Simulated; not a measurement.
# V_B-H2 in BP (F-43m), charge +1

One charge state (+1) of a complex in BP (F-43m), run in a cell of 54 host atoms with 1 B taken out and 2 H put in.

Calculated with an electronic-structure code; plane-wave PAW DFT, r2SCAN; relaxation and single points of a defect supercell at fixed charge in a uniform background.

### 1. Starting point

The cell holds 55 atoms: 26 B, 27 P and 2 H. Cell: a = 9.623 Å, b = 9.623 Å, c = 9.623 Å, α = 60.0°, β = 60.0°, γ = 60.0°. It derives from BP (space group F-43m). Nearest the centre at fractional (0.667, 0.333, 0.667): H55 at 0.46 Å, H54 at 0.46 Å, P22 at 1.96 Å, P24 at 1.96 Å, P40 at 1.96 Å, P28 at 1.96 Å, B35 at 3.21 Å, B29 at 3.21 Å. The cell carries charge +1.

As a file:

```xyz
55
Lattice="0.0000 6.8046 6.8046 6.8046 0.0000 6.8046 6.8046 6.8046 0.0000" Properties=species:S:1:pos:R:3 pbc="T T T"
B     0.0000    0.0000    0.0000
P     3.4023    3.4023    3.4023
B     2.2682    2.2682    0.0000
P     5.6705    5.6705    3.4023
B     4.5364    4.5364    0.0000
P     7.9386    7.9386    3.4023
B     2.2682    0.0000    2.2682
P     5.6705    3.4023    5.6705
B     4.5364    2.2682    2.2682
P     7.9386    5.6705    5.6705
B     6.8046    4.5364    2.2682
P    10.2068    7.9386    5.6705
B     4.5364    0.0000    4.5364
P     7.9386    3.4023    7.9386
B     6.8046    2.2682    4.5364
P    10.2068    5.6705    7.9386
B     9.0727    4.5364    4.5364
P    12.4750    7.9386    7.9386
B     0.0000    2.2682    2.2682
P     3.4023    5.6705    5.6705
B     2.2682    4.5364    2.2682
P     5.6705    7.9386    5.6705
B     4.5364    6.8046    2.2682
P     7.9386   10.2068    5.6705
B     2.2682    2.2682    4.5364
P     5.6705    5.6705    7.9386
B     4.5364    4.5364    4.5364
P     7.9386    7.9386    7.9386
B     6.8046    6.8046    4.5364
P    10.2068   10.2068    7.9386
B     4.5364    2.2682    6.8046
P     7.9386    5.6705   10.2068
B     6.8046    4.5364    6.8046
P    10.2068    7.9386   10.2068
B     9.0727    6.8046    6.8046
P    12.4750   10.2068   10.2068
B     0.0000    4.5364    4.5364
P     3.4023    7.9386    7.9386
B     2.2682    6.8046    4.5364
P     5.6705   10.2068    7.9386
B     4.5364    9.0727    4.5364
P     7.9386   12.4750    7.9386
B     2.2682    4.5364    6.8046
P     5.6705    7.9386   10.2068
B     4.5364    6.8046    6.8046
P     7.9386   10.2068   10.2068
P    10.2068   12.4750   10.2068
B     4.5364    4.5364    9.0727
P     7.9386    7.9386   12.4750
B     6.8046    6.8046    9.0727
P    10.2068   10.2068   12.4750
B     9.0727    9.0727    9.0727
P    12.4750   12.4750   12.4750
H     6.5373    8.8055    6.5373
H     7.0718    9.3400    6.5373
```

The host's dielectric constants go in as inputs: 9.31 for the electrons alone, 9.42 with the ions, computed on the host (DFPT, PBEsol, on the r2SCAN cell), and a cell off the functional's own equilibrium shifts the ionic part.

The cell's shortest repeat is 9.6 Å.

The run is spin-polarised, with the moment locked to 2 μB.

### 2. Relaxing the atoms, r2SCAN

Each atom starts 0.05 Å or so off its site in a random direction: a symmetric start keeps its symmetry, and would miss off-centre moves and Jahn–Teller distortions. Forces are taken on a 2×2×2 shifted mesh. The cell holds 1 electron fewer than the neutral one, with a uniform background that keeps it neutral on the whole. The moment is locked at 2 μB to get this spin state; other moments, where tried, are runs of their own.

File qp1_M2.relax/input.yaml:

```yaml
crystal:
  lattice:
    - [0.0, 2.26818541, 2.26818541]
    - [2.26818541, 0.0, 2.26818541]
    - [2.26818541, 2.26818541, 0.0]
  atoms:
    - { symbol: B, position: [0.0, 0.0, 0.0] }
    - { symbol: P, position: [0.75, 0.75, 0.75] }
  supercell: [3, 3, 3]
  defects:
    - { vacancy: 46 }
    - { interstitial: { symbol: H, position: [0.647028, 0.313695, 0.647028] } }
    - { interstitial: { symbol: H, position: [0.647028, 0.313695, 0.725582] } }
total_charge: 1
basis:
  ecutwfc: 500
  xc_grid: 2
hamiltonian:
  xc: r2scan
  pseudopotentials: { kind: paw, paw: { folder: soft_1 } }
kpoints:
  mp_grid: { grid: [2, 2, 2], shift: [0.5, 0.5, 0.5] }
magnetization:
  spin_polarized: true
  initial_magnetization: 2
  spin_locking: { lock_magnetization: hard }
scf:
  occupations: { method: fixed }
  max_iter: 60
output:
  forces: true
  charged_corrections:
    epsilon: 9.31
    static_epsilon: 9.42
    defect_position: [0.666667, 0.333333, 0.666667]
relax:
  f_tol: 0.02
  max_steps: 80
  random_displacement: { amplitude: 0.05, seed: 1524 }
checkpoint:
  write: "../qp1_M2.relax.run"
  compress: false
  write_wavefunctions: true
  write_every: 100000
```

The run is started by

```bash
$ dft run input.yaml --threads 4 --pin off --max-ram 7536MiB --backend cpu --events-out ev --progress --plain --runs-dir out
```

Numbers of over 12 decimals in the logs are rounded to 6 here.

What it wrote:

```text
[... repeated set-up lines and file paths are left out, and long positions are rounded to six places ...]
Warning: This run holds its total moment fixed (magnetization.spin_locking.lock_magnetization: hard) and mixes its density by anderson or broyden (scf.mixing.algorithm, typed or taken by auto). [...]
Engine: dft, aarch64-unknown-linux-gnu
Pseudopotentials: kind: paw
Pseudopotential: B, paw, valence charge 3, recommended cutoff 500 eV (meta_gga), soft_1/B.paw
Pseudopotential: P, paw, valence charge 5, recommended cutoff 500 eV (meta_gga), soft_1/P.paw
Pseudopotential: H, paw, valence charge 1, recommended cutoff 500 eV (meta_gga), soft_1/H.paw
Functional definition: r2SCAN
  parameter k0 = 0.174
  parameter k1 = 0.065
  parameter a1 = 4.9479
  exchange = r2scan_x(k0 = k0, k1 = k1, a1 = a1)
  correlation = r2scan_c
Crystal: 55 atoms, lattice volume = 630.129 Å³
Basis set: ecut = 500 eV, 16049 PW (Γ), exchange–correlation on 144×144×144 points (8 copies of the dense FFT grid, shifted against one another)
Bands: 163, of which v1, the nominal top of the filled ones, is band 107 counted from 1 (106 counted from 0)
Symmetry: 1 space group operations
k-points: 4 of 8 (time reversal used)
Non-local potential: B, projectors of the file, l = 0: 2, l = 1: 2, l = 2: 1
Non-local potential: P, projectors of the file, l = 0: 2, l = 1: 2, l = 2: 1
Non-local potential: H, projectors of the file, l = 0: 2, l = 1: 1
PAW form: soft (Blöchl's): semilocal exchange-correlation on the pseudo side does not see the compensation charge
PAW frozen core: B, regenerated for the run's functional (the file was generated under x = pbe(κ = 0.804, μ = 0.219515), c = pbe(β = 0.066725))
PAW frozen core: P, regenerated for the run's functional (the file was generated under x = pbe(κ = 0.804, μ = 0.219515), c = pbe(β = 0.066725))
PAW one-centre angular grid: B, 302 points (default); XC on 223 of its mesh's 2233 points in the sphere
PAW one-centre angular grid: P, 302 points (default); XC on 160 Gauss nodes
PAW one-centre angular grid: H, 302 points (default); XC on 160 Gauss nodes
Initial density: superposition of atomic densities (chi_scale 0.1, normalization cell)
Starting moments: Σ|m| = 2 μB on 55 of 55 sites
Initial wavefunctions: pseudopotential atomic-orbital guess
Functional: x = r2scan, c = r2scan; τ floored in thin density (d = 2e-4 eV/Å³)
SCF iter   1: F=—  HF=-24637.646795 eV  |F-HF|=—  |Δ(HF+E_count)|=         —  Δρ=4.31e-2 (↑4.27e-2 ↓4.31e-2)  dr2=4.99e1  dr2_τ=1.38e0  dr2_m=1.26e-1  M=2.000 μB ∫|m|=2.003 μB  β_m=1.20  ethr=3.10e-3  ⟨swp⟩=5.8  Hψ=4648  notcnv=0  defer=416
preconditioner: auto → Resta (q_TF=auto, 2.279 Å⁻¹)  ε∞=4.4  [insulator: Δε(μ)=0.091 eV  Ē_g=11.702 eV  n_scr=136 (ndim 8)  ℏωp=21.6 eV  f_vac=0.000  ε∞_Penn≈4.4]
spin=Collinear: Resta preconditioning applied to the charge; magnetization (m = ρ↑ − ρ↓) channel mixes plain (no charge-response kernel on spin).
SCF iter   2: F=—  HF=-24631.112604 eV  |F-HF|=—  |Δ(HF+E_count)|=    6.53e0  Δρ=2.97e-2 (↑2.96e-2 ↓2.97e-2)  dr2=2.26e1  dr2_τ=4.98e-2  dr2_m=2.82e-3  M=2.000 μB ∫|m|=2.087 μB  β_m=1.20  ethr=3.10e-3  ⟨swp⟩=2.5  Hψ=2082  notcnv=0  defer=427  κ⁻¹=1.0e0(r=1)
SCF iter   3: F=—  HF=-24627.707347 eV  |F-HF|=—  |Δ(HF+E_count)|=    3.41e0  Δρ=1.03e-2 (↑1.03e-2 ↓1.03e-2)  dr2=2.47e0  dr2_τ=1.03e-2  dr2_m=6.02e-3  M=2.000 μB ∫|m|=2.148 μB  β_m=1.20  ethr=3.10e-3  ⟨swp⟩=2.2  Hψ=1861  notcnv=0  defer=429  κ⁻¹=6.4e-2(r=2)
SCF iter   4: F=—  HF=-24627.677441 eV  |F-HF|=—  |Δ(HF+E_count)|=   2.99e-2  Δρ=5.43e-3 (↑5.31e-3 ↓5.43e-3)  dr2=8.23e-1  dr2_τ=2.20e-3  dr2_m=1.18e-3  M=2.000 μB ∫|m|=2.122 μB  β_m=1.20  ethr=1.16e-3  ⟨swp⟩=3.1  Hψ=1593  notcnv=0  defer=432  κ⁻¹=6.7e-3(r=3)
SCF iter   5: F=—  HF=-24627.630088 eV  |F-HF|=—  |Δ(HF+E_count)|=   4.74e-2  Δρ=1.41e-3 (↑1.41e-3 ↓1.28e-3)  dr2=3.25e-2  dr2_τ=6.14e-4  dr2_m=3.78e-3  M=2.000 μB ∫|m|=2.099 μB  β_m=1.20  ethr=3.85e-4  ⟨swp⟩=3.0  Hψ=1617  notcnv=0  defer=432  κ⁻¹=1.2e-3(r=4)
SCF iter   6: F=—  HF=-24627.647544 eV  |F-HF|=—  |Δ(HF+E_count)|=   1.75e-2  Δρ=9.04e-4 (↑8.60e-4 ↓9.04e-4)  dr2=2.13e-2  dr2_τ=2.55e-4  dr2_m=4.63e-4  M=2.000 μB ∫|m|=2.096 μB  β_m=1.20  ethr=1.52e-5  ⟨swp⟩=3.5  Hψ=2025  notcnv=0  defer=432  κ⁻¹=1.8e-4(r=5)
SCF iter   7: F=—  HF=-24627.649483 eV  |F-HF|=—  |Δ(HF+E_count)|=   1.94e-3  Δρ=5.34e-4 (↑5.34e-4 ↓5.29e-4)  dr2=4.63e-3  dr2_τ=1.12e-4  dr2_m=6.21e-5  M=2.000 μB ∫|m|=2.094 μB  β_m=1.20  ethr=9.94e-6  ⟨swp⟩=3.0  Hψ=1530  notcnv=0  defer=432  κ⁻¹=1.1e-4(r=6)
SCF iter   8: F=—  HF=-24627.651281 eV  |F-HF|=—  |Δ(HF+E_count)|=   1.80e-3  Δρ=2.74e-4 (↑2.33e-4 ↓2.74e-4)  dr2=1.28e-3  dr2_τ=1.84e-5  dr2_m=3.21e-5  M=2.000 μB ∫|m|=2.094 μB  β_m=1.20  ethr=2.16e-6  ⟨swp⟩=2.5  Hψ=1835  notcnv=0  defer=432  κ⁻¹=7.8e-6(r=7)
SCF iter   9: F=—  HF=-24627.651670 eV  |F-HF|=—  |Δ(HF+E_count)|=   3.88e-4  Δρ=1.05e-4 (↑8.70e-5 ↓1.05e-4)  dr2=1.23e-4  dr2_τ=1.92e-6  dr2_m=4.74e-6  M=2.000 μB ∫|m|=2.094 μB  β_m=1.20  ethr=5.96e-7  ⟨swp⟩=2.5  Hψ=1619  notcnv=0  defer=432  κ⁻¹=2.9e-6(r=8)
SCF iter  10: F=—  HF=-24627.651771 eV  |F-HF|=—  |Δ(HF+E_count)|=   1.01e-4  Δρ=2.51e-5 (↑2.51e-5 ↓2.36e-5)  dr2=1.03e-5  dr2_τ=1.65e-7  dr2_m=3.90e-7  M=2.000 μB ∫|m|=2.094 μB  β_m=1.20  ethr=5.77e-8  ⟨swp⟩=2.5  Hψ=1775  notcnv=0  defer=432  κ⁻¹=8.9e-7(r=8)
SCF iter  11: F=—  HF=-24627.651773 eV  |F-HF|=—  |Δ(HF+E_count)|=   2.24e-6  Δρ=1.05e-5 (↑1.02e-5 ↓1.05e-5)  dr2=1.78e-6  dr2_τ=8.91e-8  dr2_m=7.03e-8  M=2.000 μB ∫|m|=2.094 μB  β_m=1.20  ethr=4.67e-9  ⟨swp⟩=4.2  Hψ=3408  notcnv=0  κ⁻¹=2.1e-6(r=8)
SCF iter  12: F=-24627.651772 eV  HF=-24627.651773 eV  |F-HF|=5.45e-7  |Δ(HF+E_count)|=   5.44e-7  Δρ=6.20e-6 (↑5.44e-6 ↓6.20e-6)  dr2=6.81e-7  dr2_τ=3.18e-8  dr2_m=8.88e-9  M=2.000 μB ∫|m|=2.094 μB  ethr=8.33e-10  ⟨swp⟩=3.2  Hψ=2904  notcnv=0
SCF 1 converged in 12 iterations: F = -24627.651772 eV  dr2 = 6.81e-7
  greatest PAW one-centre occupation: 0.791 electrons in one spin orbital (limit 2), on the P atom at site 27 (counted from 0), in its partial waves of l = 0
relax step   1: F+E_penalty+E_count = -24627.65177213 eV  Δ(F+E_penalty+E_count) = +0.000e0 eV  max|allowed force component| = 5.986e0 eV/Å  Δτ_max = 0.0000 Å  (12 SCF iters, dr2 threshold 1.00e-5 eV, accepted)
[... the SCF cycles and remarks between the steps are left out from here to the last step ...]
relax step   2: F+E_penalty+E_count = -24630.22551499 eV  Δ(F+E_penalty+E_count) = -2.574e0 eV  max|allowed force component| = 2.586e0 eV/Å  Δτ_max = 0.1961 Å  (7 SCF iters, dr2 threshold 1.00e-4 eV, accepted)
[...]
relax step   6: F+E_penalty+E_count = -24631.41859522 eV  Δ(F+E_penalty+E_count) = -3.553e-3 eV  max|allowed force component| = 2.329e-2 eV/Å  Δτ_max = 0.0234 Å  (6 SCF iters, dr2 threshold 8.77e-7 eV, accepted)
SCF iter   1: F=—  HF=-24631.418895 eV  |F-HF|=—  |Δ(HF+E_count)|=         —  Δρ=7.92e-5 (↑7.53e-5 ↓7.92e-5)  dr2=1.08e-4  dr2_τ=7.62e-6  dr2_m=3.71e-7  M=2.000 μB ∫|m|=2.135 μB  β_m=1.20  ethr=4.79e-7  ⟨swp⟩=4.2  Hψ=2578  notcnv=0  defer=432
SCF iter   2: F=—  HF=-24631.418903 eV  |F-HF|=—  |Δ(HF+E_count)|=   7.64e-6  Δρ=5.67e-5 (↑5.61e-5 ↓5.67e-5)  dr2=5.53e-5  dr2_τ=2.33e-7  dr2_m=1.80e-8  M=2.000 μB ∫|m|=2.135 μB  β_m=1.20  ethr=5.06e-8  ⟨swp⟩=2.4  Hψ=1931  notcnv=0  defer=429  κ⁻¹=1.0e0(r=1)
SCF iter   3: F=—  HF=-24631.418690 eV  |F-HF|=—  |Δ(HF+E_count)|=   2.13e-4  Δρ=2.11e-5 (↑2.11e-5 ↓2.07e-5)  dr2=6.63e-6  dr2_τ=3.19e-8  dr2_m=1.09e-8  M=2.000 μB ∫|m|=2.135 μB  β_m=1.20  ethr=2.58e-8  ⟨swp⟩=2.4  Hψ=1583  notcnv=0  defer=419  κ⁻¹=1.4e-1(r=2)
SCF iter   4: F=—  HF=-24631.418690 eV  |F-HF|=—  |Δ(HF+E_count)|=   5.93e-8  Δρ=5.56e-6 (↑5.56e-6 ↓5.53e-6)  dr2=6.47e-7  dr2_τ=1.42e-9  dr2_m=2.38e-9  M=2.000 μB ∫|m|=2.135 μB  β_m=1.20  ethr=3.10e-9  ⟨swp⟩=2.1  Hψ=1586  notcnv=0  defer=419  κ⁻¹=4.2e-3(r=3)
SCF iter   5: F=—  HF=-24631.418690 eV  |F-HF|=—  |Δ(HF+E_count)|=   5.43e-8  Δρ=1.95e-6 (↑1.91e-6 ↓1.95e-6)  dr2=6.64e-8  dr2_τ=4.21e-10  dr2_m=2.01e-9  M=2.000 μB ∫|m|=2.135 μB  β_m=1.20  ethr=4.67e-11  ⟨swp⟩=3.0  Hψ=4626  notcnv=0  κ⁻¹=7.0e-4(r=4)
SCF iter   6: F=-24631.418690 eV  HF=-24631.418690 eV  |F-HF|=3.57e-9  |Δ(HF+E_count)|=   2.22e-8  Δρ=9.07e-7 (↑9.07e-7 ↓8.92e-7)  dr2=1.61e-8  dr2_τ=1.14e-10  dr2_m=2.33e-10  M=2.000 μB ∫|m|=2.135 μB  ethr=3.10e-11  ⟨swp⟩=3.8  Hψ=3100  notcnv=0
SCF 7 converged in 6 iterations: F = -24631.418690 eV  dr2 = 1.61e-8
relax step   7: F+E_penalty+E_count = -24631.41868978 eV  Δ(F+E_penalty+E_count) = -9.456e-5 eV  max|allowed force component| = 1.316e-2 eV/Å  Δτ_max = 0.0050 Å  (6 SCF iters, accepted)
NSCF: frozen V_eff on 4 k-points
the band table was solved once a step of the walk had ended and its energy, with any forces and stress, was formed, with the checks that follow a solve (8001 applications of the Hamiltonian). They found nothing against the state; [...]
iter 1 solved again at ethr=7.52e-12 eV; its pass at ethr=3.10e-3 eV (dr2=1.61e-8 eV) is discarded
SCF iter   1: F=—  HF=-24631.418690 eV  |F-HF|=—  |Δ(HF+E_count)|=         —  Δρ=9.07e-7 (↑9.07e-7 ↓8.91e-7)  dr2=1.61e-8  dr2_τ=1.14e-10  dr2_m=2.37e-10  M=2.000 μB ∫|m|=2.135 μB  β_m=1.20  ethr=7.52e-12  ⟨swp⟩=1.0  Hψ=3640  notcnv=0
SCF iter   2: F=-24631.418690 eV  HF=-24631.418690 eV  |F-HF|=2.99e-9  |Δ(HF+E_count)|=   2.72e-9  Δρ=6.67e-7 (↑6.67e-7 ↓6.63e-7)  dr2=8.65e-9  dr2_τ=3.87e-11  dr2_m=1.08e-11  M=2.000 μB ∫|m|=2.135 μB  ethr=7.52e-12  ⟨swp⟩=2.8  Hψ=2200  notcnv=0
SCF 8 converged in 2 iterations: F = -24631.418690 eV  dr2 = 8.65e-9
NSCF: frozen V_eff on 4 k-points
the band table was solved once a step of the walk had ended and its energy, with any forces and stress, was formed, with the checks that follow a solve (4892 applications of the Hamiltonian). They found nothing against the state; [...]
SCF converged after 2 iterations
Stability not checked: this state was not tested for a lower state beside it, because the mixer in use, unlike msr1, does not test its closes by its own steps (another_mixer; see scf.mixing.algorithm and scf.lower_state_search)
Magnetization: 2.0000 μB (108.0000 up, 106.0000 down)
Absolute magnetization: 2.1381 μB (∫|ρ↑−ρ↓|, with the PAW one-centre terms)
Spin contamination: 0.0122 ħ² per cell (⟨S²⟩ above its minimum at these occupations)
Per-site moments (μB) at R_I (Å): [(0.00102893, 0.808033), (0.026975, 0.809535), (0.00116771, 0.808022), [... 52 left out ...]
Free energy (F): -24631.418690 eV
Harris-Foulkes:  -24631.418690 eV  (|F-HF|=2.99e-9)
Internal energy: -24631.418690 eV  (E = F + TS)
E sigma→0 (E₀):  -24631.418690 eV
Fermi energy:    9.107973 (↑ 9.321049, ↓ 8.595022) eV
--- Per-component energies (eV) ---
  E_band       = 478.246853
  E_kinetic    = 3227.770055
  E_local      = -1700.254888  (includes V_loc(G=0)·N_el)
  E_nonlocal   = 1041.905747
  E_hartree    = 483.134340
  E_xc         = -2718.190006
  E_vxc        = -2914.586257  (∫ρ·V_xc dr)
  E_paw        = -17353.424029  (= ΣΔE_a)
  E_vpaw       = -275.087113  (= ΣTr[D̂ρ^β])
  E_aug_tail   = -0.000145  (compensation charges beyond the density's cutoff)
  E_vtau       = 132.230669  (kinetic-family band-sum trace: ∫τ·v_τ [+ j·A + Jᵃ·Aᵃ] dr)
  E_ewald      = -7609.427525
  E_core_change = -2.932238  (= ΣΔE_core)
  E_smearing   = -0.000000  (= −TS)
  E_closure    = 0.000000  (closes the sum)
  E_deformation_potential = 16.129116  (in the stress; not in F)
  Σ components = -24631.418690   (vs F -24631.418690, Δ=0.00e0)
--- Forces (eV/Å), atoms counted from 1 ---
  atom   1  B     -0.00080218     0.00007947     0.00001587
  atom   2  P     -0.00239888     0.00003590     0.00022295
  [... 19 atoms left out ...]
  atom  22  P     -0.00027500     0.00005456     0.00164009
  [... 1 atom left out ...]
  atom  24  P      0.00161546     0.00172136    -0.00198255
  [... 3 atoms left out ...]
  atom  28  P     -0.00074947     0.00048570    -0.00139851
  atom  29  B      0.00332493    -0.00220699    -0.00188064
  [... 5 atoms left out ...]
  atom  35  B      0.00037051     0.00027329     0.00089237
  [... 4 atoms left out ...]
  atom  40  P      0.00037908    -0.00005208    -0.00120313
  atom  41  B     -0.00167591     0.00337339    -0.00193645
  [... 3 atoms left out ...]
  atom  45  B      0.00400940     0.00362559    -0.01326386
  [... 8 atoms left out ...]
  atom  54  H     -0.00082273    -0.00026396     0.00135697
  atom  55  H     -0.00011613    -0.00111145     0.00121753
  max |Σ_I F_I| component: 5.92e-3 eV/Å
--- Charged-cell corrections in eV (Makov–Payne, q = +1.000 e, ε = 9.420) ---
  F (periodic)     = -24631.418690  (uncorrected; the corrections below are reported, never added to it)
  E_corr1          = +0.257494  (monopole, q²α_M/2εL)
  F Makov-Payne    = -24631.161196  (F + E_corr1; no measured alignment; for a localised charge, not one spread in a band: unchecked)
  no potential alignment in this run, which stands beside a crystal: run the host's input off dft write-host-input, and read the two finished runs by dft place-levels (neither reads a slab, a wire or a sheet, whose cell leaves a vacuum)
--- Band table (eV; the first three rows and the last of 8) ---
  k-point 0 ↑: bands = ["-7.0696", "-6.0495", "-5.4498", "-5.4039", [... 155 left out ...] "15.6112", "15.7100", "15.7137", "16.6717"]
  k-point 1 ↑: bands = ["-6.7270", "-6.3803", "-6.0382", "-5.7134", [... 155 left out ...] "15.6608", "15.6720", "15.7219", "15.7750"]
  [... further k-points left out ...]
--- Relaxed structure (7 steps of the walk, 7 accepted, 0 SCFs on fresh bases) ---
  F+E_penalty+E_count = -24631.41868978 eV   max|allowed force component| = 1.316e-2 eV/Å
  atoms:
    - { symbol: B, position: [0.000692, 0.000292, -0.000514] }
    - { symbol: P, position: [0.249853, 0.249804, 0.249758] }
    [... 19 atoms left out ...]
    - { symbol: P, position: [0.578508, 0.245174, 0.570937] }
    [... 1 atom left out ...]
    - { symbol: P, position: [0.578636, 0.245024, 0.937558] }
    [... 3 atoms left out ...]
    - { symbol: P, position: [0.578467, 0.603649, 0.575020] }
    - { symbol: B, position: [0.331882, 0.334667, 0.665612] }
    [... 5 atoms left out ...]
    - { symbol: B, position: [0.333179, 0.666573, 0.666271] }
    [... 4 atoms left out ...]
    - { symbol: P, position: [0.937113, 0.245002, 0.574982] }
    - { symbol: B, position: [0.668127, -0.001472, 0.665659] }
    [... 3 atoms left out ...]
    - { symbol: B, position: [0.667113, 0.333651, 0.326951] }
    [... 8 atoms left out ...]
    - { symbol: H, position: [0.648583, 0.316132, 0.606637] }
    - { symbol: H, position: [0.649141, 0.314647, 0.761093] }
```

Run time: 7 min. Hardware: 4 threads of Arm Neoverse V1, shared host; peak memory 3.5 GiB; 27 min of CPU time.

Step by step:

```csv
step,energy less that of the first step (eV),largest force component (eV/Å)
1,0.0000,5.9865
2,-2.5737,2.5856
3,-3.2483,1.4243
4,-3.6232,0.5852
5,-3.7633,0.1184
6,-3.7668,0.0233
7,-3.7669,0.0132
```

The atoms that moved most (Å, from the sites as typed, ahead of the random displacement, the mean shift of all atoms taken out):

```
atom      dx      dy      dz  length
 H54  -0.254  -0.261   0.021   0.365
 H55   0.252   0.259   0.015   0.362
 P22  -0.113  -0.114  -0.072   0.176
 P24   0.112   0.113  -0.072   0.175
 P28   0.086  -0.087   0.099   0.157
 P40  -0.087   0.085   0.099   0.157
 B45  -0.037  -0.037  -0.001   0.053
 B43   0.037   0.037  -0.001   0.053
```

The largest force component ends at 0.0132 eV/Å, within the tolerance of 0.02 eV/Å. The energy fell by 3.77 eV, counted from the randomly displaced start.

Neighbours of the ideal centre at the end:

| atom | distance (Å) |
| --- | --- |
| H55 | 0.775 |
| H54 | 0.785 |
| P28 | 2.124 |
| P40 | 2.125 |
| P24 | 2.129 |
| P22 | 2.138 |
| B35 | 3.208 |
| B5 | 3.209 |
| B52 | 3.213 |
| B11 | 3.213 |
| B25 | 3.214 |
| B37 | 3.216 |
| B50 | 3.220 |
| B41 | 3.220 |
| B29 | 3.220 |
| B9 | 3.221 |

Neighbours of the added atoms: H54: P22 1.40, H55 1.48, P28 2.39 Å; H55: P24 1.40, H54 1.48, P40 2.39 Å.

(Continued in part 2 of 2.)

[Logs are printed without paths, hosts, clocks, repeated set-up lines and the standing remarks that a program may print on its own settings, such as how far it seeks lower states.]

[Hosts, paths, dates, database ids (printed as entryN), source tags and the programs' standing remarks are cut or masked in the printed files.]

[A defect's name tells the site on which it was built; relaxed atoms can leave that site.]

[For some hosts the program warned that the k-mesh of the response run may be too coarse for force constants and the static dielectric constant; such warnings are not shown here.]
